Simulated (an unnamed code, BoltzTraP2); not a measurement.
## Bi2Te3 (Tellurobismuthite): deformation potentials from strained cells

Aim: how do the band edges of Bi2Te3 (Tellurobismuthite) move and split under small strains?

Program: the unnamed code. Level of theory: DFT PBE, scalar-relativistic, plane waves, PAW. Results are calculated unless marked as measured.

The experiments to compare with:

“Metavalently bonded tellurides: the essence of improved thermoelectric performance in elemental Te” (2024, pmc:11014947) reports for Bi2Te3, rhombohedral, by FTIR optical absorption (individual Bi2Te3, 300 K): band gap (indirect optical gap from Tauc plot) 0.14 eV [Tauc-plot optical gap of a polycrystalline sample; carrier density not given …].

Report form: the programs' logs are mostly left out.

**1. The structure**

It takes space group R-3m (No. 166, trigonal). The conventional cell has a = 4.386 Å, b = 4.386 Å, c = 30.497 Å, α = 90.00°, β = 90.00°, γ = 120.00°. Nearest to Bi lie 6 Te at 3.07 to 3.25 Å. Te has 6 Bi at 3.25 Å nearest. Nearest to Te lie 3 Bi at 3.07 Å. Farther neighbours and most contacts between anions are not listed.

**2. Run at the given cell**

The cell keeps its given size, so that the results do not carry the functional's error in volume. The ions relax in it.

input.yaml

```yaml
crystal:
  lattice:
    - [2.193, 1.266129, 10.165667]
    - [-2.193, 1.266129, 10.165667]
    - [0.0, -2.532258, 10.165667]
  atoms:
    - { symbol: Bi, position: [0.4, 0.4, 0.4] }
    - { symbol: Bi, position: [0.6, 0.6, 0.6] }
    - { symbol: Te, position: [1.0, 0.0, 0.0] }
    - { symbol: Te, position: [0.2095, 0.2095, 0.2095] }
    - { symbol: Te, position: [0.7905, 0.7905, 0.7905] }
kpoints:
  mp_grid: { grid: [9, 9, 9] }
hamiltonian:
  xc: pbe
scf:
  occupations: { method: gaussian, width: 0.01 }
output:
  forces: true
  stress: true
  eigenvalues: true
  populations: true
relax:
  adjacent_minimum: "off"
  f_tol: 0.001
  max_steps: 60
```

The run is started by

```
dft run input.yaml --threads 4 --pin off --max-ram 9216MiB --backend cpu --events-out ev --progress --plain --runs-dir out
```

Run time: 31 s. Hardware: 4 threads of Arm Neoverse V2, shared host; peak memory 0.83 GiB.

Step by step:

```csv
step,energy less that of the first step (eV),largest force component (eV/Å)
1,0.0000,0.0494
2,-0.0002,0.0470
3,-0.0004,0.0006
4,-0.0004,0.0005
```

Forces are held to the 12 operations that the run works with; a distortion that breaks them can't arise in this run.

Final coordinates:

```cif
data_structure
_symmetry_space_group_name_H-M 'P 1'
_symmetry_Int_Tables_number 1
_cell_length_a 10.4763
_cell_length_b 10.4763
_cell_length_c 10.4763
_cell_angle_alpha 24.166
_cell_angle_beta 24.166
_cell_angle_gamma 24.166
_cell_volume 169.36
loop_
_atom_site_label
_atom_site_type_symbol
_atom_site_fract_x
_atom_site_fract_y
_atom_site_fract_z
_atom_site_occupancy
Bi1 Bi 0.40000 0.40000 0.40000 1
Bi2 Bi 0.60000 0.60000 0.60000 1
Te3 Te 0.00000 0.00000 0.00000 1
Te4 Te 0.20977 0.20977 0.20977 1
Te5 Te 0.79023 0.79023 0.79023 1
```

Numbers from this step:

| Quantity | Value |
| --- | --- |
| free energy | -45734.1098 eV |
| pressure | 2.002 GPa |
| energy per atom | -9146.8220 eV |
| volume per atom | 33.87 Å³ |
| VBM k | 0, 0, 0 |
| CBM k | 0, 0, 0 |
| gap on the ground-state mesh | 0.2873 eV |
| direct gap on the ground-state mesh | 0.2873 eV |

**3. Curvature at the band edges**

Central differences along 13 directions give the curvature at each extremum. Two step lengths are used, which the caption names.

input.yaml

```yaml
crystal:
  lattice:
    - [2.1929998785, 1.2661290702, 10.165667]
    - [-2.1929998785, 1.2661290702, 10.165667]
    - [0.0, -2.5322581403, 10.165667]
  atoms:
    - { symbol: Bi, position: [0.4000040089, 0.4000040089, 0.4000040089] }
    - { symbol: Bi, position: [0.5999959911, 0.5999959911, 0.5999959911] }
    - { symbol: Te, position: [1.0, 0.0, 0.0] }
    - { symbol: Te, position: [0.2097714767, 0.2097714767, 0.2097714767] }
    - { symbol: Te, position: [0.7902285233, 0.7902285233, 0.7902285233] }
kpoints:
  mp_grid: { grid: [9, 9, 9] }
hamiltonian:
  xc: pbe
scf:
  occupations: { method: gaussian, width: 0.01 }
  n_extra_bands: 11
output:
  eigenvalues: true
  eigenstates:
    kpoints:
      - [0.0, 0.0, 0.0]
      - [0.002792214, -0.002792214, 0.0]
      - [0.001612086, 0.001612086, -0.003224171]
      - [0.012943329, 0.012943329, 0.012943329]
      - [0.00311431, -0.000834477, -0.002279833]
      - [0.000834477, -0.00311431, 0.002279833]
      - [0.011126709, 0.007177922, 0.009152316]
      - [-0.007177922, -0.011126709, -0.009152316]
      [... 257 more points cut here ...]
checkpoint:
  read: start.run
  write: ck
  compress: false
  write_wavefunctions: false
  write_every: 100000
```

It took 29 s on 4 threads; peak memory 1.2 GiB; 1.9 min of CPU time.

This step gave:

```yaml
free_energy: -45734.1099 eV
gap: 0.2873 eV
least_direct_gap_at_the_extrema: 0.2873 eV
```

Principal masses from central differences at 0.008 and 0.03 1/Å; none where several bands meet, where no mass tensor could be fitted or where the gap at the point is too small for a parabola; further search points (duplicates, points on the flank of a listed extremum, points without a mass tensor) are left out. Band extrema:

```csv
band,point,k1,k2,k3,valleys in the zone,degeneracy,E - E_VBM (eV),direct gap there (eV),m1 (m_e),m2 (m_e),m3 (m_e),DOS mass of one valley (m_e),conductivity mass (m_e),non-parabolicity (1/eV)
conduction,Γ,0,0,0,1,1,0.2873,0.2873,0.074,0.074,0.143,0.0922,0.0882,3.6
conduction,L,0,0,-0.5,3,1,0.5812,1.095,0.0661,0.105,1.95,0.238,0.119,1.5
valence,Γ,0,0,0,1,1,0,0.2873,0.0573,0.0573,0.154,0.0796,0.0724,3.1
valence,"(0.31,0.39,0.39)",0.3067,0.3864,0.3864,6,1,-0.1182,0.6473,0.084,0.111,0.283,0.138,0.123,2.1
```

The refined gap is 0.287 eV, within a few meV of the value on the ground-state mesh. Spin–orbit coupling is left out, and with these heavy atoms it can move the edges and change the masses.

**4. Strained cell: uniform, +0.5 %**

Uniform scaling of the cell gives the volume potentials and the stiffness against it.

The cell differs from the one that the last finished run ended in (a 10.476 → 10.529 Å, b 10.476 → 10.529 Å, c 10.476 → 10.529 Å).

input.yaml

```yaml
crystal:
  lattice:
    - [2.2039648779, 1.2724597155, 10.216495335]
    - [-2.2039648779, 1.2724597155, 10.216495335]
    - [0.0, -2.544919431, 10.216495335]
  atoms:
    - { symbol: Bi, position: [0.4000040089, 0.4000040089, 0.4000040089] }
    - { symbol: Bi, position: [0.5999959911, 0.5999959911, 0.5999959911] }
    - { symbol: Te, position: [1.0, 0.0, 0.0] }
    - { symbol: Te, position: [0.2097714767, 0.2097714767, 0.2097714767] }
    - { symbol: Te, position: [0.7902285233, 0.7902285233, 0.7902285233] }
kpoints:
  mp_grid: { grid: [9, 9, 9] }
hamiltonian:
  xc: pbe
scf:
  occupations: { method: gaussian, width: 0.01 }
  n_extra_bands: 7
output:
  forces: true
  stress: true
  eigenvalues: true
  eigenstates:
    kpoints:
      - [0.0, 0.0, 0.0]
      - [-0.147141793, -0.179258254, -0.179258254]
      - [-0.179258254, -0.147141793, -0.179258254]
      - [-0.179258254, -0.179258254, -0.147141793]
      - [0.0, 0.0, 0.5]
      - [0.0, 0.5, 0.0]
      - [0.5, 0.0, 0.0]
      - [0.0, 0.0, 0.0]
  write_potential: true
  volumetric_format: npy
relax:
  adjacent_minimum: "off"
  f_tol: 0.002
  max_steps: 30
```

Run time: 36 s. Hardware: 4 threads; peak memory 0.81 GiB.

Relaxation path:

```csv
step,energy less that of the first step (eV),largest force component (eV/Å)
1,0.0000,0.0939
2,-0.0017,0.0434
3,-0.0019,0.0024
4,-0.0019,0.0001
```

Forces are held to the 12 operations that the run works with; a distortion that breaks them can't arise in this run.

The atoms that moved most (Å):

```csv
atom,dx,dy,dz,length
Te4,0.000,0.000,0.024,0.024
Te5,0.000,0.000,-0.024,0.024
Bi2,0.000,0.000,0.009,0.009
Bi1,0.000,0.000,-0.009,0.009
```

The relaxed structure:

```cif
data_structure
_symmetry_space_group_name_H-M 'P 1'
_symmetry_Int_Tables_number 1
_cell_length_a 10.5287
_cell_length_b 10.5287
_cell_length_c 10.5287
_cell_angle_alpha 24.166
_cell_angle_beta 24.166
_cell_angle_gamma 24.166
_cell_volume 171.91
loop_
_atom_site_label
_atom_site_type_symbol
_atom_site_fract_x
_atom_site_fract_y
_atom_site_fract_z
_atom_site_occupancy
Bi1 Bi 0.39972 0.39972 0.39972 1
Bi2 Bi 0.60028 0.60028 0.60028 1
Te3 Te 0.00000 0.00000 0.00000 1
Te4 Te 0.21054 0.21054 0.21054 1
Te5 Te 0.78946 0.78946 0.78946 1
```

From the run's Fermi level; bands 1 to 39 are filled. Levels at the listed points:

```csv
k1,k2,k3,band 37 (eV),band 38 (eV),band 39 (eV),band 40 (eV),band 41 (eV),band 42 (eV)
0,0,0,-0.9921,-0.9921,-0.149,0.149,0.5669,0.5669
-0.1471,-0.1793,-0.1793,-1.27,-0.9833,-0.276,0.2849,0.6004,0.877
-0.1793,-0.1471,-0.1793,-1.27,-0.9833,-0.276,0.2849,0.6004,0.877
-0.1793,-0.1793,-0.1471,-1.27,-0.9833,-0.276,0.2849,0.6004,0.877
0,0,0.5,-2.411,-1.039,-0.6521,0.4769,1.018,2.623
0,0.5,0,-2.411,-1.039,-0.6521,0.4769,1.018,2.623
0.5,0,0,-2.411,-1.039,-0.6521,0.4769,1.018,2.623
0,0,0,-0.9921,-0.9921,-0.149,0.149,0.5669,0.5669
```

The pressure is 1.43 GPa.

**5. Strained cell: uniform, -0.5 %**

The same strain reversed: the difference of the two runs gives the linear term.

The cell differs from the one that the last finished run ended in (a 10.529 → 10.424 Å, b 10.529 → 10.424 Å, c 10.529 → 10.424 Å).

Changes to input.yaml since step 4:

```diff
@@ -2,5 +2,5 @@
   lattice:
-    - [2.2039648779, 1.2724597155, 10.216495335]
-    - [-2.2039648779, 1.2724597155, 10.216495335]
-    - [0.0, -2.544919431, 10.216495335]
+    - [2.1820348791, 1.2597984248, 10.114838665]
+    - [-2.1820348791, 1.2597984248, 10.114838665]
+    - [0.0, -2.5195968496, 10.114838665]
   atoms:
```

Elapsed: 35 s, on 4 threads; peak memory 0.81 GiB; 2.3 min of CPU time.

The steps of the relaxation:

```csv
step,energy less that of the first step (eV),largest force component (eV/Å)
1,0.0000,0.0973
2,-0.0015,0.0484
3,-0.0018,0.0031
4,-0.0018,0.0000
```

The run keeps the 12 symmetry operations that it works with, so distortions that break them were not tested.

The atoms that moved most (Å):

```csv
atom,dx,dy,dz,length
Te5,0.000,0.000,0.021,0.021
Te4,0.000,0.000,-0.021,0.021
Bi1,0.000,0.000,0.007,0.007
Bi2,0.000,0.000,-0.007,0.007
```

Final coordinates:

```xyz
5
Lattice="2.1820 1.2598 10.1148 -2.1820 1.2598 10.1148 0.0000 -2.5196 10.1148" Properties=species:S:1:pos:R:3 pbc="T T T"
Bi    0.0000    0.0000   12.1450
Bi    0.0000    0.0000   18.1995
Te    2.1820    1.2598   10.1148
Te    0.0000    0.0000    6.3440
Te    0.0000    0.0000   24.0005
```

From the run's Fermi level; bands 1 to 39 are filled. Levels at the listed points:

```csv
k1,k2,k3,band 37 (eV),band 38 (eV),band 39 (eV),band 40 (eV),band 41 (eV),band 42 (eV)
0,0,0,-1.048,-1.048,-0.1392,0.1392,0.468,0.468
-0.1471,-0.1793,-0.1793,-1.363,-1.039,-0.291,0.2635,0.5031,0.8554
-0.1793,-0.1471,-0.1793,-1.363,-1.039,-0.291,0.2635,0.5031,0.8554
-0.1793,-0.1793,-0.1471,-1.363,-1.039,-0.291,0.2635,0.5031,0.8554
0,0,0.5,-2.663,-1.101,-0.6633,0.4009,0.8619,2.603
0,0.5,0,-2.663,-1.101,-0.6633,0.4009,0.8619,2.603
0.5,0,0,-2.663,-1.101,-0.6633,0.4009,0.8619,2.603
0,0,0,-1.048,-1.048,-0.1392,0.1392,0.468,0.468
```

The pressure is 2.64 GPa.

First to last step the energy falls by 0.002 eV; the largest move, 0.021 Å, is that of Te5 and 1 other atom alike.

**6. Strained cell: along x, +0.5 %**

A stretch along x gives the potentials and stresses for that axis.

The cell differs from the one that the last finished run ended in (a 10.424 → 10.479 Å, b 10.424 → 10.479 Å, c 10.424 → 10.476 Å).

Changes to input.yaml since step 5:

```diff
@@ -2,5 +2,5 @@
   lattice:
-    - [2.1820348791, 1.2597984248, 10.114838665]
-    - [-2.1820348791, 1.2597984248, 10.114838665]
-    - [0.0, -2.5195968496, 10.114838665]
+    - [2.2039648779, 1.2661290702, 10.165667]
+    - [-2.2039648779, 1.2661290702, 10.165667]
+    - [0.0, -2.5322581403, 10.165667]
   atoms:
```

Elapsed: 67 s, on 4 threads; peak memory 1.3 GiB; 4.4 min of CPU time.

Step by step:

```csv
step,energy less that of the first step (eV),largest force component (eV/Å)
1,0.0000,0.0262
2,-0.0002,0.0145
3,-0.0002,0.0014
```

The run keeps the 4 symmetry operations that it works with, so distortions that break them were not tested.

Final coordinates:

```xyz
5
Lattice="2.2040 1.2661 10.1657 -2.2040 1.2661 10.1657 0.0000 -2.5323 10.1657" Properties=species:S:1:pos:R:3 pbc="T T T"
Bi    0.0000    0.0021   12.1969
Bi    0.0000   -0.0021   18.3001
Te    2.2040    1.2661   10.1657
Te    0.0000   -0.0056    6.4035
Te    0.0000    0.0056   24.0935
```

From the run's Fermi level; bands 1 to 39 are filled. Levels at the listed points:

```csv
k1,k2,k3,band 37 (eV),band 38 (eV),band 39 (eV),band 40 (eV),band 41 (eV),band 42 (eV)
0,0,0,-1.022,-0.9966,-0.1404,0.1404,0.5246,0.5406
-0.1471,-0.1793,-0.1793,-1.309,-0.9943,-0.2722,0.2813,0.5714,0.8576
-0.1793,-0.1471,-0.1793,-1.309,-0.9943,-0.2722,0.2813,0.5714,0.8576
-0.1793,-0.1793,-0.1471,-1.286,-1.014,-0.2846,0.2594,0.5588,0.8967
0,0,0.5,-2.491,-1.071,-0.6673,0.4285,0.9507,2.636
0,0.5,0,-2.483,-1.042,-0.6338,0.4696,0.9777,2.639
0.5,0,0,-2.483,-1.042,-0.6338,0.4696,0.9777,2.639
0,0,0,-1.022,-0.9966,-0.1404,0.1404,0.5246,0.5406
```

First to last step the energy falls by 0.000 eV; the largest move, 0.008 Å, is that of Te4 and 1 other atom alike.

**7. Strained cell: along x, -0.5 %**

The opposite sign, so that central differences cancel the even orders.

The cell differs from the one that the last finished run ended in (γ 24.3 → 24.0°; other edges change by under 0.2 %).

Changes to input.yaml since step 6:

```diff
@@ -2,4 +2,4 @@
   lattice:
-    - [2.2039648779, 1.2661290702, 10.165667]
-    - [-2.2039648779, 1.2661290702, 10.165667]
+    - [2.1820348791, 1.2661290702, 10.165667]
+    - [-2.1820348791, 1.2661290702, 10.165667]
     - [0.0, -2.5322581403, 10.165667]
```

It took 82 s on 4 threads; peak memory 1.3 GiB.

The steps of the relaxation:

```csv
step,energy less that of the first step (eV),largest force component (eV/Å)
1,0.0000,0.0261
2,-0.0002,0.0164
3,-0.0002,0.0013
4,-0.0002,0.0013
```

Forces are held to the 4 operations that the run works with; a distortion that breaks them can't arise in this run.

The relaxed structure:

```xyz
5
Lattice="2.1820 1.2661 10.1657 -2.1820 1.2661 10.1657 0.0000 -2.5323 10.1657" Properties=species:S:1:pos:R:3 pbc="T T T"
Bi    0.0000   -0.0021   12.2005
Bi    0.0000    0.0021   18.2965
Te    2.1820    1.2661   10.1657
Te    0.0000    0.0055    6.3918
Te    0.0000   -0.0055   24.1052
```

From the run's Fermi level; bands 1 to 39 are filled. Levels at the listed points:

```csv
k1,k2,k3,band 37 (eV),band 38 (eV),band 39 (eV),band 40 (eV),band 41 (eV),band 42 (eV)
0,0,0,-1.044,-1.016,-0.1449,0.1449,0.4974,0.5113
-0.1471,-0.1793,-0.1793,-1.323,-1.028,-0.2925,0.2649,0.5354,0.8751
-0.1793,-0.1471,-0.1793,-1.323,-1.028,-0.2925,0.2649,0.5354,0.8751
-0.1793,-0.1793,-0.1471,-1.347,-1.007,-0.2804,0.2909,0.5456,0.8342
0,0,0.5,-2.584,-1.068,-0.6475,0.4485,0.9289,2.586
0,0.5,0,-2.592,-1.098,-0.6818,0.4064,0.901,2.596
0.5,0,0,-2.592,-1.098,-0.6818,0.4064,0.901,2.596
0,0,0,-1.044,-1.016,-0.1449,0.1449,0.4974,0.5113
```

**8. Strained cell: along z, +0.5 %**

A stretch along z gives the potentials and stresses for that axis.

The cell differs from the one that the last finished run ended in (a 10.474 → 10.526 Å, b 10.474 → 10.526 Å, c 10.476 → 10.526 Å).

Changes to input.yaml since step 7:

```diff
@@ -2,5 +2,5 @@
   lattice:
-    - [2.1820348791, 1.2661290702, 10.165667]
-    - [-2.1820348791, 1.2661290702, 10.165667]
-    - [0.0, -2.5322581403, 10.165667]
+    - [2.1929998785, 1.2661290702, 10.216495335]
+    - [-2.1929998785, 1.2661290702, 10.216495335]
+    - [0.0, -2.5322581403, 10.216495335]
   atoms:
```

Wall time 36 s (4 threads); peak memory 0.82 GiB; 2.3 min of CPU time.

From the run's Fermi level; bands 1 to 39 are filled. Levels at the listed points:

```csv
k1,k2,k3,band 37 (eV),band 38 (eV),band 39 (eV),band 40 (eV),band 41 (eV),band 42 (eV)
0,0,0,-1.012,-1.012,-0.1537,0.1537,0.5386,0.5386
-0.1471,-0.1793,-0.1793,-1.299,-1.003,-0.2884,0.2853,0.572,0.8672
-0.1793,-0.1471,-0.1793,-1.299,-1.003,-0.2884,0.2853,0.572,0.8672
-0.1793,-0.1793,-0.1471,-1.299,-1.003,-0.2884,0.2853,0.572,0.8672
0,0,0.5,-2.514,-1.075,-0.6775,0.4415,0.9597,2.572
0,0.5,0,-2.514,-1.075,-0.6775,0.4415,0.9597,2.572
0.5,0,0,-2.514,-1.075,-0.6775,0.4415,0.9597,2.572
0,0,0,-1.012,-1.012,-0.1537,0.1537,0.5386,0.5386
```

[end of part 1 of 2]

[Launcher and loader lines and one remark on files are left out of these logs.]

[Logs are printed without paths, hosts, clocks, repeated set-up lines and the standing remarks that a program may print on its own settings, such as how far it seeks lower states.]

[Hosts, paths, dates, database ids (printed as entryN), source tags and the programs' standing remarks are cut or masked in the printed files.]
